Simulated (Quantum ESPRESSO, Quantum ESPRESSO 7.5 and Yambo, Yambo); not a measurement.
# CaF2 (Fluorite): G0W0 with Yambo, start to end

Wanted: ground state, empty states, screening and self-energy for CaF2 (Fluorite).

Program: Quantum ESPRESSO 7.5 and Yambo 5.3.0. Level of theory: PBE and many-body steps on it, plane waves. Results are calculated unless marked as measured.

## Step 1: The structure

The structure is cubic, space group Fm-3m (No. 225). Conventional cell: a = 5.462 Å, b = 5.462 Å, c = 5.462 Å, α = 90.00°, β = 90.00°, γ = 90.00°. Nearest to Ca lie 8 F at 2.37 Å. Nearest to F lie 4 Ca at 2.37 Å. Farther neighbours and most contacts between anions are not listed.

The cell and positions come from the Crystallography Open Database and are kept as given unless a step says otherwise.

## Step 2: Ground state

This step: Quantum ESPRESSO 7.5; DFT, PBE, plane waves, norm-conserving pseudopotentials.

The ground-state density comes first.

pw.in reads:

```
&control
  calculation = 'scf'
  prefix = 'x'
  outdir = 'o'
  pseudo_dir = 'pseudo'
/
&system
  ibrav = 0
  nat = 3
  ntyp = 2
  ecutwfc = 72.0
  nbnd = 17
  force_symmorphic = .true.
/
&electrons
  conv_thr = 1e-10
  electron_maxstep = 80
  mixing_beta = 0.5
/
ATOMIC_SPECIES
  Ca 40.078 Ca.upf
  F 18.998 F.upf
CELL_PARAMETERS angstrom
  0.0000000000 2.7310000000 2.7310000000
  2.7310000000 0.0000000000 2.7310000000
  2.7310000000 2.7310000000 -0.0000000000
ATOMIC_POSITIONS crystal
  Ca 0.0000000000 0.0000000000 0.0000000000
  F 0.2500000000 0.2500000000 0.2500000000
  F 0.7500000000 0.7500000000 0.7500000000
K_POINTS automatic
  6 6 6 0 0 0
```

Run with:

```
> OMP_NUM_THREADS=1 mpirun -n 8 pw.x -nk 8 -in pw.in > pw.out
```

The program printed:

```text
Program PWSCF v.7.5 starts

     This program is part of the open-source Quantum ESPRESSO suite
     for quantum simulation of materials; please cite
         "P. Giannozzi et al., J. Phys.:Condens. Matter 21 395502 (2009);
         "P. Giannozzi et al., J. Phys.:Condens. Matter 29 465901 (2017);
         "P. Giannozzi et al., J. Chem. Phys. 152 154105 (2020);
     in publications or presentations arising from this work. More details at
     Message from routine setup:
     using ibrav=0 with symmetry is DISCOURAGED, use correct ibrav instead

     G-vector sticks info

     bravais-lattice index     =            0
     lattice parameter (alat)  =       7.2985  a.u.
     unit-cell volume          =     274.9107 (a.u.)^3
     number of atoms/cell      =            3
     number of atomic types    =            2
     number of electrons       =        24.00
     number of Kohn-Sham states=           17
     kinetic-energy cutoff     =      72.0000  Ry
     charge density cutoff     =     288.0000  Ry
     scf convergence threshold =      1.0E-10
     mixing beta               =       0.5000
     number of iterations used =            8  plain     mixing
     Exchange-correlation= PBE
                           (   1   4   3   4   0   0   0)

     celldm(1)=   7.298533  celldm(2)=   0.000000  celldm(3)=   0.000000
     celldm(4)=   0.000000  celldm(5)=   0.000000  celldm(6)=   0.000000

     crystal axes: (cart. coord. in units of alat)
               a(1) = (   0.000000   0.707107   0.707107 )
               a(2) = (   0.707107   0.000000   0.707107 )
               a(3) = (   0.707107   0.707107  -0.000000 )

     reciprocal axes: (cart. coord. in units 2 pi/alat)
               b(1) = ( -0.707107  0.707107  0.707107 )
               b(2) = (  0.707107 -0.707107  0.707107 )
               b(3) = (  0.707107  0.707107 -0.707107 )
     Pseudo is Norm-conserving + core correction, Zval = 10.0
     Generated using ONCVPSP code by D. R. Hamann
     Using radial grid of 1766 points,  6 beta functions with:
     Pseudo is Norm-conserving + core correction, Zval =  7.0
     Generated using ONCVPSP code by D. R. Hamann
     Using radial grid of  832 points,  5 beta functions with:
     Ca               10.00    40.07800     Ca( 1.00)
     F                 7.00    18.99800     F ( 1.00)

     48 Sym. Ops., with inversion, found

   Cartesian axes

     site n.     atom                  positions (alat units)
         1        Ca     tau(   1) = (   0.0000000   0.0000000   0.0000000  )
         2        F      tau(   2) = (   0.3535534   0.3535534   0.3535534  )
         3        F      tau(   3) = (   1.0606602   1.0606602   1.0606602  )

     number of k points=    16
                       cart. coord. in units 2pi/alat
        k(    1) = (   0.0000000   0.0000000   0.0000000), wk =   0.0092593
        k(    2) = (   0.1178511   0.1178511  -0.1178511), wk =   0.0740741
        k(    3) = (   0.2357023   0.2357023  -0.2357023), wk =   0.0740741
        k(    4) = (  -0.3535534  -0.3535534   0.3535534), wk =   0.0370370
        k(    5) = (   0.2357023   0.0000000  -0.0000000), wk =   0.0555556
        k(    6) = (   0.3535534   0.1178511  -0.1178511), wk =   0.2222222
        k(    7) = (  -0.2357023  -0.4714045   0.4714045), wk =   0.2222222
        k(    8) = (  -0.1178511  -0.3535534   0.3535534), wk =   0.2222222
        k(    9) = (   0.0000000  -0.2357023   0.2357023), wk =   0.1111111
        k(   10) = (   0.4714045   0.0000000  -0.0000000), wk =   0.0555556
     [... 4 further rows ...]
        k(   15) = (  -0.1178511  -0.3535534   0.5892557), wk =   0.2222222
        k(   16) = (  -0.7071068   0.2357023   0.0000000), wk =   0.1111111

     Dense  grid:    22659 G-vectors     FFT dimensions: (  40,  40,  40)

     Initial potential from superposition of free atoms

     starting charge      23.9951, renormalised to      24.0000
     Starting wfcs are   13 randomized atomic wfcs +    4 random wfcs

     per-process dynamical memory:    19.7 Mb

     Self-consistent Calculation

     iteration #  1     ecut=    72.00 Ry     beta= 0.50

     total energy              =    -176.47160619 Ry
     estimated scf accuracy    <       0.32007899 Ry

     iteration #  2     ecut=    72.00 Ry     beta= 0.50

     total energy              =    -176.56056271 Ry
     estimated scf accuracy    <       0.04713977 Ry

     iteration #  3     ecut=    72.00 Ry     beta= 0.50

     total energy              =    -176.56919268 Ry
     estimated scf accuracy    <       0.00412791 Ry

     iteration #  4     ecut=    72.00 Ry     beta= 0.50

     total energy              =    -176.56948348 Ry
     estimated scf accuracy    <       0.00013379 Ry

     iteration #  5     ecut=    72.00 Ry     beta= 0.50

     total energy              =    -176.56950352 Ry
     estimated scf accuracy    <       0.00000999 Ry

     iteration #  6     ecut=    72.00 Ry     beta= 0.50

     total energy              =    -176.56950700 Ry
     estimated scf accuracy    <       0.00000738 Ry

     iteration #  7     ecut=    72.00 Ry     beta= 0.50

     total energy              =    -176.56950712 Ry
     estimated scf accuracy    <       0.00000088 Ry

     iteration #  8     ecut=    72.00 Ry     beta= 0.50

     total energy              =    -176.56950736 Ry
     estimated scf accuracy    <       0.00000002 Ry

     iteration #  9     ecut=    72.00 Ry     beta= 0.50

     total energy              =    -176.56950736 Ry
     estimated scf accuracy    <          5.1E-09 Ry

     iteration # 10     ecut=    72.00 Ry     beta= 0.50

     End of self-consistent calculation

          k = 0.0000 0.0000 0.0000 (  2741 PWs)   bands (ev):

   -32.6355 -16.4594 -15.6891 -13.5664 -13.5664 -13.5664   1.3055   1.3055
     1.3055   3.1430   3.1430   3.1430  10.7279  12.5857  12.5857  14.6273
    14.6273

          k = 0.1179 0.1179-0.1179 (  2806 PWs)   bands (ev):

   -32.6273 -16.5253 -15.7616 -13.5768 -13.5768 -13.4459   1.4256   1.4256
     1.5192   2.8470   3.0209   3.0209  11.3978  12.6401  12.6401  14.3921
    14.5600

          k = 0.2357 0.2357-0.2357 (  2824 PWs)   bands (ev):

   -32.6108 -16.5952 -15.9723 -13.5975 -13.5975 -13.1934   1.7081   1.7081
     1.9335   2.3615   2.7472   2.7472  12.5975  12.7468  12.7468  14.2079
    14.4263

          k =-0.3536-0.3536 0.3536 (  2824 PWs)   bands (ev):

     [... further k-points ...]

     highest occupied, lowest unoccupied level (ev):     3.3958   10.7279

!    total energy              =    -176.56950736 Ry
     estimated scf accuracy    <          6.8E-11 Ry

     The total energy is the sum of the following terms:
     one-electron contribution =     -64.35238650 Ry
     hartree contribution      =      44.91335675 Ry
     xc contribution           =     -37.07850026 Ry
     ewald contribution        =    -120.05197736 Ry

     convergence has been achieved in  10 iterations

     XML data file, charge density, pseudopotentials, collected wavefunctions

=------------------------------------------------------------------------------=
   JOB DONE.
=------------------------------------------------------------------------------=
```

Run time: 4.2 s. Hardware: 8 MPI ranks of Arm Neoverse N1, shared host; peak memory 0.43 GiB; 32 s of CPU time.

Numbers from this step:

- total energy: -2402.3505 eV
- gap: 7.332 eV
- k of the valence top: 0, -0.5, -0.5
- k of the conduction bottom: 0, 0, 0
- least direct gap: 7.585 eV

The gap is indirect, with the least direct gap 0.25 eV higher.

## Step 3: Bands along the symmetry lines

Levels along a band path, at the cheap level, show where the edges lie and whether the meshes to come will hold them.

pw.in reads:

```
&control
  calculation = 'bands'
  prefix = 'x'
  outdir = 'o'
  pseudo_dir = 'pseudo'
/
&system
  ibrav = 0
  nat = 3
  ntyp = 2
  ecutwfc = 72.0
  nbnd = 18
  force_symmorphic = .true.
/
&electrons
  conv_thr = 1e-9
  electron_maxstep = 80
  diago_full_acc = .true.
  diago_thr_init = 5e-6
/
ATOMIC_SPECIES
  Ca 40.078 Ca.upf
  F 18.998 F.upf
CELL_PARAMETERS angstrom
  0.0000000000 2.7310000000 2.7310000000
  2.7310000000 0.0000000000 2.7310000000
  2.7310000000 2.7310000000 -0.0000000000
ATOMIC_POSITIONS crystal
  Ca 0.0000000000 0.0000000000 0.0000000000
  F 0.2500000000 0.2500000000 0.2500000000
  F 0.7500000000 0.7500000000 0.7500000000
K_POINTS crystal
  50
  0.00000000 0.00000000 0.00000000 1
  0.06250000 0.00000000 0.06250000 1
  0.12500000 0.00000000 0.12500000 1
  0.18750000 0.00000000 0.18750000 1
  0.25000000 0.00000000 0.25000000 1
  0.31250000 0.00000000 0.31250000 1
  0.37500000 0.00000000 0.37500000 1
  0.43750000 0.00000000 0.43750000 1
  0.50000000 0.00000000 0.50000000 1
  0.51562500 0.03125000 0.51562500 1
  0.53125000 0.06250000 0.53125000 1
  0.54687500 0.09375000 0.54687500 1
  0.56250000 0.12500000 0.56250000 1
  0.57812500 0.15625000 0.57812500 1
  0.59375000 0.18750000 0.59375000 1
  0.60937500 0.21875000 0.60937500 1
  0.62500000 0.25000000 0.62500000 1
  0.37500000 0.37500000 0.75000000 1
  0.32812500 0.32812500 0.65625000 1
  0.28125000 0.28125000 0.56250000 1
  0.23437500 0.23437500 0.46875000 1
  0.18750000 0.18750000 0.37500000 1
  0.14062500 0.14062500 0.28125000 1
  0.09375000 0.09375000 0.18750000 1
  0.04687500 0.04687500 0.09375000 1
  0.00000000 0.00000000 0.00000000 1
  0.06250000 0.06250000 0.06250000 1
  0.12500000 0.12500000 0.12500000 1
  0.18750000 0.18750000 0.18750000 1
  0.25000000 0.25000000 0.25000000 1
  0.31250000 0.31250000 0.31250000 1
  0.37500000 0.37500000 0.37500000 1
  0.43750000 0.43750000 0.43750000 1
  0.50000000 0.50000000 0.50000000 1
  0.50000000 0.46875000 0.53125000 1
  0.50000000 0.43750000 0.56250000 1
  0.50000000 0.40625000 0.59375000 1
  0.50000000 0.37500000 0.62500000 1
  0.50000000 0.34375000 0.65625000 1
  0.50000000 0.31250000 0.68750000 1
  0.50000000 0.28125000 0.71875000 1
  0.50000000 0.25000000 0.75000000 1
  0.50000000 0.21875000 0.71875000 1
  0.50000000 0.18750000 0.68750000 1
  0.50000000 0.15625000 0.65625000 1
  0.50000000 0.12500000 0.62500000 1
  0.50000000 0.09375000 0.59375000 1
  0.50000000 0.06250000 0.56250000 1
  0.50000000 0.03125000 0.53125000 1
  0.50000000 0.00000000 0.50000000 1
```

The program printed:

```text
[banner, memory and clock lines left out]
Program PWSCF v.7.5 starts

     Atomic positions and unit cell read from directory:
     o/x.save/

     Message from routine setup:
     using ibrav=0 with symmetry is DISCOURAGED, use correct ibrav instead

     G-vector sticks info

     bravais-lattice index     =            0
     lattice parameter (alat)  =       7.2985  a.u.
     unit-cell volume          =     274.9107 (a.u.)^3
     number of atoms/cell      =            3
     number of atomic types    =            2
     number of electrons       =        24.00
     number of Kohn-Sham states=           18
     kinetic-energy cutoff     =      72.0000  Ry
     charge density cutoff     =     288.0000  Ry
     Exchange-correlation= PBE
                           (   1   4   3   4   0   0   0)

     celldm(1)=   7.298533  celldm(2)=   0.000000  celldm(3)=   0.000000
     celldm(4)=   0.000000  celldm(5)=   0.000000  celldm(6)=   0.000000

     crystal axes: (cart. coord. in units of alat)
               a(1) = (   0.000000   0.707107   0.707107 )
               a(2) = (   0.707107   0.000000   0.707107 )
               a(3) = (   0.707107   0.707107  -0.000000 )

     reciprocal axes: (cart. coord. in units 2 pi/alat)
               b(1) = ( -0.707107  0.707107  0.707107 )
               b(2) = (  0.707107 -0.707107  0.707107 )
               b(3) = (  0.707107  0.707107 -0.707107 )
     Pseudo is Norm-conserving + core correction, Zval = 10.0
     Generated using ONCVPSP code by D. R. Hamann
     Using radial grid of 1766 points,  6 beta functions with:
     Pseudo is Norm-conserving + core correction, Zval =  7.0
     Generated using ONCVPSP code by D. R. Hamann
     Using radial grid of  832 points,  5 beta functions with:
     Ca               10.00    40.07800     Ca( 1.00)
     F                 7.00    18.99800     F ( 1.00)

     48 Sym. Ops., with inversion, found

   Cartesian axes

     site n.     atom                  positions (alat units)
         1        Ca     tau(   1) = (   0.0000000   0.0000000   0.0000000  )
         2        F      tau(   2) = (   0.3535534   0.3535534   0.3535534  )
         3        F      tau(   3) = (   1.0606602   1.0606602   1.0606602  )

     number of k points=    50
                       cart. coord. in units 2pi/alat
        k(    1) = (   0.0000000   0.0000000   0.0000000), wk =   0.0400000
        k(    2) = (   0.0000000   0.0883883   0.0000000), wk =   0.0400000
        k(    3) = (   0.0000000   0.1767767   0.0000000), wk =   0.0400000
[...]
[... 38 further rows ...]
        k(   49) = (   0.0441942   0.7071068   0.0000000), wk =   0.0400000
        k(   50) = (   0.0000000   0.7071068   0.0000000), wk =   0.0400000

     Dense  grid:    22659 G-vectors     FFT dimensions: (  40,  40,  40)

     The potential is recalculated from file :
     o/x.save/charge-density

     Starting wfcs are   13 randomized atomic wfcs +    5 random wfcs

     Band Structure Calculation

     End of band structure calculation

          k = 0.0000 0.0000 0.0000 (  2741 PWs)   bands (ev):

   -32.6355 -16.4595 -15.6891 -13.5664 -13.5664 -13.5664   1.3054   1.3054
     1.3054   3.1429   3.1429   3.1429  10.7279  12.5857  12.5857  14.6273
    14.6273  14.6273

          k = 0.0000 0.0884 0.0000 (  2790 PWs)   bands (ev):

   -32.6338 -16.4750 -15.7012 -13.5704 -13.5704 -13.5390   1.3165   1.3165
[...]
14.6099  14.6099

          k = 0.0000 0.1768 0.0000 (  2806 PWs)   bands (ev):

[...]
14.5632  14.5632

          k =-0.0000 0.2652 0.0000 (  2834 PWs)   bands (ev):

[...]
k = 0.0000 0.4419-0.0000 (  2850 PWs)   bands (ev):

[...]
k =-0.0000 0.5303 0.0000 (  2830 PWs)   bands (ev):

[...]
k = 0.0000 0.6187-0.0000 (  2830 PWs)   bands (ev):

[...]
k = 0.4640 0.4640-0.0000 (  2846 PWs)   bands (ev):

[...]
k = 0.3315 0.3315-0.0000 (  2846 PWs)   bands (ev):

[...]
k = 0.3094 0.7071-0.0000 (  2834 PWs)   bands (ev):

[...]
k = 0.2210 0.7071-0.0000 (  2842 PWs)   bands (ev):

[...]
k = 0.1768 0.7071-0.0000 (  2842 PWs)   bands (ev):

[...]
k = 0.0442 0.7071 0.0000 (  2836 PWs)   bands (ev):

[...]
14.2745  16.7948

          k = 0.0000 0.7071 0.0000 (  2874 PWs)   bands (ev):

   -32.5917 -16.8005 -15.9923 -13.6693 -13.6693 -12.8914   0.7128   1.7583
     1.7583   3.0374   3.0374   3.3957  11.5404  12.9370  13.4933  14.2738
    14.2738  16.7353

     XML data file, pseudopotentials, collected wavefunctions
```

The job ended after 4.8 s (8 MPI ranks; peak memory 0.4 GiB; 37 s of CPU time).

This step gave:

- gap: 7.332 eV
- k of the valence top: 0.5, 0, 0.5
- k of the conduction bottom: 0, 0, 0
- least direct gap: 7.585 eV

The gap is 7.332 eV, as in the run before at this level.

The electronic bands at the labelled points (eV, zero at the top of the highest filled band):

| point | band 9 | band 10 | band 11 | band 12 | band 13 | band 14 | band 15 | band 16 |
| --- | --- | --- | --- | --- | --- | --- | --- | --- |
| Γ | -2.09 | -0.25 | -0.25 | -0.25 | 7.33 | 9.19 | 9.19 | 11.23 |
| halfway | -1.60 | -1.13 | -0.25 | -0.25 | 8.63 | 9.51 | 9.61 | 10.51 |
| X | -1.64 | -0.36 | -0.36 | 0.00 | 8.14 | 9.54 | 10.10 | 10.88 |
| halfway | -1.60 | -0.43 | -0.38 | -0.02 | 8.22 | 9.59 | 10.02 | 10.67 |
| U | -1.49 | -0.64 | -0.44 | -0.10 | 8.40 | 9.73 | 9.83 | 10.36 |
| jump to K | -1.49 | -0.64 | -0.44 | -0.10 | 8.40 | 9.73 | 9.83 | 10.36 |
| halfway | -1.33 | -1.17 | -0.80 | -0.22 | 8.82 | 9.29 | 9.58 | 10.57 |
| Γ | -2.09 | -0.25 | -0.25 | -0.25 | 7.33 | 9.19 | 9.19 | 11.23 |
| halfway | -1.67 | -0.81 | -0.50 | -0.50 | 8.63 | 9.30 | 9.30 | 10.85 |
| L | -1.28 | -1.23 | -0.83 | -0.83 | 9.40 | 9.40 | 9.77 | 10.77 |
| halfway | -1.26 | -0.96 | -0.49 | -0.42 | 8.75 | 9.58 | 9.88 | 10.33 |
| W | -1.03 | -1.03 | -0.27 | -0.09 | 8.47 | 9.76 | 9.95 | 9.95 |
| halfway | -1.47 | -0.56 | -0.32 | -0.04 | 8.29 | 9.64 | 9.95 | 10.48 |
| X | -1.64 | -0.36 | -0.36 | 0.00 | 8.14 | 9.54 | 10.10 | 10.88 |

[end of part 1 of 3]

[Paths, hosts, dates, memory and timing lines, banners, echoed tables and standing remarks are left out of the program output.]

[Logs are printed without paths, hosts, clocks, repeated set-up lines and the standing remarks that a program may print on its own settings, such as how far it seeks lower states.]

[Runs of the session that timed out or met a known fault of the program may be left out.]

[Hosts, paths, dates, database ids (printed as entryN), source tags and the programs' standing remarks are cut or masked in the printed files.]
